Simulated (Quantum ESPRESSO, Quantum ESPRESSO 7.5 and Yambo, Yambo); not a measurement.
# Excitons of AlP (F-43m): kernels and approximations

Wanted: excitons and ε₂ of AlP (F-43m), with cost.

Program: Quantum ESPRESSO 7.5 and Yambo 5.3.0. Level of theory: PBE and many-body steps on it, plane waves. Results are calculated unless marked as measured.

## Step 1: The starting structure

The structure is cubic, space group F-43m (No. 216). The conventional cell has a = 5.473 Å, b = 5.473 Å, c = 5.473 Å, α = 90.00°, β = 90.00°, γ = 90.00°. Al has 4 P at 2.37 Å nearest. P has 4 Al at 2.37 Å nearest. Farther neighbours are not listed.

The cell and positions are those that the Materials Project relaxed with its own functionals (PBE, PBE+U or r2SCAN), kept fixed.

## Step 2: Empty states on the mesh, 4×4×4 mesh, 97 bands

This step: Quantum ESPRESSO 7.5; DFT, PBE, plane waves, norm-conserving pseudopotentials.

The sums over transitions need many empty states on a uniform mesh; this step solves for them.

The input, pw.in:

```
&control
  calculation = 'nscf'
  prefix = 'x'
  outdir = 'o'
  pseudo_dir = 'pseudo'
/
&system
  ibrav = 0
  nat = 2
  ntyp = 2
  ecutwfc = 36.0
  nbnd = 97
  force_symmorphic = .true.
/
&electrons
  conv_thr = 1e-9
  electron_maxstep = 80
  diago_full_acc = .true.
  diago_thr_init = 5e-6
/
ATOMIC_SPECIES
  Al 26.982 Al.upf
  P 30.974 P.upf
CELL_PARAMETERS angstrom
  -0.0000000000 2.7364837130 2.7364837130
  2.7364837130 -0.0000000000 2.7364837130
  2.7364837130 2.7364837130 -0.0000000000
ATOMIC_POSITIONS crystal
  Al 0.0000000000 0.0000000000 0.0000000000
  P 0.7500000000 0.7500000000 0.7500000000
K_POINTS automatic
  4 4 4 0 0 0
```

Run with:

```sh
> OMP_NUM_THREADS=1 mpirun -n 8 pw.x -nk 4 -in pw.in > pw.out
```

Log:

```text
Program PWSCF v.7.5 starts

     This program is part of the open-source Quantum ESPRESSO suite
     for quantum simulation of materials; please cite
         "P. Giannozzi et al., J. Phys.:Condens. Matter 21 395502 (2009);
         "P. Giannozzi et al., J. Phys.:Condens. Matter 29 465901 (2017);
         "P. Giannozzi et al., J. Chem. Phys. 152 154105 (2020);
     in publications or presentations arising from this work. More details at

     Atomic positions and unit cell read from directory:
     o/x.save/

     Message from routine setup:
[...]
95.0200

          k =-0.3536-0.3536 0.3536 (  1008 PWs)   bands (ev):

[...]
82.7952  86.1769  86.9764  86.9764  88.8998  89.8237  89.8237  90.4065
    90.4065  90.4417  91.4466  94.1767  94.1767  95.3513  95.3513  95.4040
    97.1756

          k = 0.3536 0.0000 0.0000 (   998 PWs)   bands (ev):

     [... further k-points ...]

     highest occupied, lowest unoccupied level (ev):     4.9687    6.5562

     XML data file, pseudopotentials, collected wavefunctions

=------------------------------------------------------------------------------=
   JOB DONE.
=------------------------------------------------------------------------------=
```

The job ended after 1.7 s (8 MPI ranks of AMD EPYC 7B13 (Zen 3), shared host; peak memory 0.05 GiB; 12 s of CPU time).

This step gave:

```
gap                                                           : 1.587 eV
k of the valence top                                          : 0, 0, 0
k of the conduction bottom                                    : 0, -0.5, -0.5
least direct gap                                              : 3.223 eV
k points computed                                             : 8
lowest point of the top converged band, above the valence top : 88.9181 eV
```

On this mesh the gap is 1.587 eV.

The density comes from a self-consistent run that is not shown.

## Step 3: Conversion and set-up

This step: Yambo 5.3.0; conversion and set-up on PBE, plane waves, norm-conserving pseudopotentials.

The states are converted to the many-body program's format and the q mesh is built.

Run with:

```sh
> (cd o/x.save; p2y > p2y.log; mv SAVE ../..); yambo > setup.log
```

Log:

```text
 Yambo, version 5.3.0

 [02] CORE Variables Setup
 =========================

  [02.01] Unit cells
  ==================

  Cell kind             :  FCC
  Atoms in the cell     :  Al  P
  number of Al atoms    :  1
  number of P  atoms    :  1

  List of atomic masses
  Mass of Al    :  26.98200
  Mass of P     :  30.97400

  List of atomic coordinates    : [cc]
  Al1       :  0.000000  0.000000  0.000000  order 1
  P1       :  7.756807  7.756807  7.756807  order 2

  Alat factors          :  5.171205  5.171205  5.171205 [a.u.]
  Direct lattice volume :  276.5701 [a.u.]
[...]
==========================================

 IBZ Q-points                                      :   8
 BZ  Q-points                                      :   64

 K/Q-points units:
 rlu = crystal or reduced units; cc = cartesian coordinates; iku = interal k-units

 Q [1]          [rlu]:  0.000000  0.000000  0.000000
 Q [2]          [rlu]: -0.18140E-16 -0.18140E-16  0.25000
 Q [3]          [rlu]:  0.36281E-16  0.36281E-16 -0.50000
[...]
Q [7]          [rlu]: -0.41485E-16 -0.50000     -0.50000
 Q [8]          [rlu]:  0.250000 -0.500000 -0.250000

  [03.01] X indexes
  =================

   [03.01.01] Sigma indexes
   ========================

 [06] Game Over & Game summary
```

## Step 4: Screening and self-energy, 4×4×4 mesh, 97 bands, screening to 163.3 eV

G0W0 replaces the xc potential by the self-energy, built once from these orbitals. Only a window of levels is corrected, while the sums run over the empty bands that the input names.

This step: G0W0 on PBE, plane waves, norm-conserving pseudopotentials.

The input, gw1.in:

```
HF_and_locXC
gw0
dyson
ppa
em1d
rim_cut
RandQpts= 1000000
RandGvec= 1 RL
EXXRLvcs= 36 Ry
VXCRLvcs= 144 Ry
Chimod= "HARTREE"
% BndsRnXp
 1 | 97 |
%
NGsBlkXp= 12 Ry
% LongDrXp
 1 | 1 | 1 |
%
% GbndRnge
 1 | 97 |
%
DysSolver= "n"
ExtendOut
PPAPntXp= 27.21138 eV
% QPkrange
 1 | 1 | 3 | 6 |
 7 | 7 | 3 | 6 |
%
```

Run with:

```sh
> OMP_NUM_THREADS=1 mpirun -n 8 yambo -F gw1.in -J gw1 -C gw1 > gw1.log
```

Log:

```text
 Yambo, version 5.3.0

 [02] CORE Variables Setup
 =========================

  [... cell, symmetries and grids as in the set-up ...]

  [02.05] Energies & Occupations
  ==============================

  [X] === General ===
  [X] Electronic Temperature                        :  0.000000  0.000000 [eV K]
  [X] Bosonic    Temperature                        :  0.000000  0.000000 [eV K]
  [X] Finite Temperature mode                       : no
  [X] El. density                                   :  0.19520E+24 [cm-3]
[...]
QP @ state[ 1 ] b range                          :   3   6
   QP @ state[ 2 ] K range                          :   7   7
   QP @ state[ 2 ] b range                          :   3   6
   GF energies kind                                 : Perdew, Burke & Ernzerhof(X)+Perdew, Burke & Ernzerhof(C)
   GF WF`s kind                                     : Perdew, Burke & Ernzerhof(X)+Perdew, Burke & Ernzerhof(C)
   Xs energies kind                                 : Perdew, Burke & Ernzerhof(X)+Perdew, Burke & Ernzerhof(C)
   Xs WF`s kind                                     : Perdew, Burke & Ernzerhof(X)+Perdew, Burke & Ernzerhof(C)

 [11] Game Over & Game summary
```

This step gave:

```yaml
g0w0_gap_on_the_points_computed: 2.373 eV
starting_gap_on_the_mesh: 1.587 eV
k_of_the_valence_top: 0, 0, 0
k_of_the_conduction_bottom: 0, -0.5, -0.5
least_direct_g0w0_gap_on_the_computed_points: 4.135 eV
```

The gap on the mesh goes from 1.59 eV to 2.37 eV, a correction of +0.79 eV.

The gap opens by 0.785 eV; the next steps shift the empty bands rigidly by 0.912 eV, the correction at the start's least direct gap.

## Step 5: Empty states on the mesh, 4×4×4 mesh, 13 bands

This step: Quantum ESPRESSO 7.5; DFT, PBE, plane waves, norm-conserving pseudopotentials.

Changes to pw.in since step 2:

```diff
@@ -11,3 +11,3 @@
   ecutwfc = 36.0
-  nbnd = 97
+  nbnd = 13
   force_symmorphic = .true.
```

Run with:

```sh
> OMP_NUM_THREADS=1 mpirun -n 8 pw.x -nk 4 -in pw.in > pw.out
```

Log:

```text
[banner, memory and clock lines left out]
Program PWSCF v.7.5 starts

     Atomic positions and unit cell read from directory:
     o/x.save/

     Message from routine setup:
     using ibrav=0 with symmetry is DISCOURAGED, use correct ibrav instead

     bravais-lattice index     =            0
     lattice parameter (alat)  =       7.3132  a.u.
     unit-cell volume          =     276.5701 (a.u.)^3
     number of atoms/cell      =            2
     number of atomic types    =            2
     number of electrons       =         8.00
[...]
13.7753  13.7753  15.2139  17.2057  17.2057

          k = 0.1768 0.1768-0.1768 (   989 PWs)   bands (ev):

    -5.8486   1.8050   4.5283   4.5283   8.2593  10.1033  10.1033  11.8463
    13.2734  13.2734  15.3140  18.5899  20.5528

          k =-0.3536-0.3536 0.3536 (  1008 PWs)   bands (ev):

    -4.8395  -0.5305   4.2085   4.2085   7.7503   9.7809   9.7809  13.2189
    16.4338  16.4338  16.7394  17.5373  17.5373

          k = 0.3536 0.0000 0.0000 (   998 PWs)   bands (ev):

     [... further k-points ...]

     highest occupied, lowest unoccupied level (ev):     4.9687    6.5562

     XML data file, pseudopotentials, collected wavefunctions
```

Wall time 0.99 s (8 MPI ranks); peak memory 0.05 GiB.

Numbers from this step:

- gap: 1.587 eV
- k of the valence top: 0, 0, 0
- k of the conduction bottom: 0, -0.5, -0.5
- least direct gap: 3.223 eV
- k points computed: 8
- lowest point of the top converged band, above the valence top: 12.24 eV

On this mesh the gap is 1.587 eV.

## Step 6: Conversion and set-up

This step: Yambo 5.3.0; conversion and set-up on PBE, plane waves, norm-conserving pseudopotentials.

Run with:

```sh
> (cd o/x.save; p2y > p2y.log; mv SAVE ../..); yambo > setup.log
```

Log:

```text
 Yambo, version 5.3.0

 [02] CORE Variables Setup
 =========================

  [02.01] Unit cells
  ==================

  Cell kind             :  FCC
  Atoms in the cell     :  Al  P
  number of Al atoms    :  1
  number of P  atoms    :  1

  List of atomic masses
  Mass of Al    :  26.98200
  Mass of P     :  30.97400

  List of atomic coordinates    : [cc]
  Al1       :  0.000000  0.000000  0.000000  order 1
  P1       :  7.756807  7.756807  7.756807  order 2

  Alat factors          :  5.171205  5.171205  5.171205 [a.u.]
  Direct lattice volume :  276.5701 [a.u.]
[...]
==========================================

 IBZ Q-points                                      :   8
 BZ  Q-points                                      :   64

 K/Q-points units:
 rlu = crystal or reduced units; cc = cartesian coordinates; iku = interal k-units

 Q [1]          [rlu]:  0.000000  0.000000  0.000000
 Q [2]          [rlu]: -0.18140E-16 -0.18140E-16  0.25000
 Q [3]          [rlu]:  0.36281E-16  0.36281E-16 -0.50000
[...]
Q [7]          [rlu]: -0.41485E-16 -0.50000     -0.50000
 Q [8]          [rlu]:  0.250000 -0.500000 -0.250000

  [03.01] X indexes
  =================

   [03.01.01] Sigma indexes
   ========================

 [06] Game Over & Game summary
```

(Part 1 of 4 ends here.)

[Paths, hosts, dates, memory and timing lines, banners, echoed tables and standing remarks are left out of the program output.]

[Logs are printed without paths, hosts, clocks, repeated set-up lines and the standing remarks that a program may print on its own settings, such as how far it seeks lower states.]

[Runs of the session that timed out or met a known fault of the program may be left out.]

[Hosts, paths, dates, database ids (printed as entryN), source tags and the programs' standing remarks are cut or masked in the printed files.]
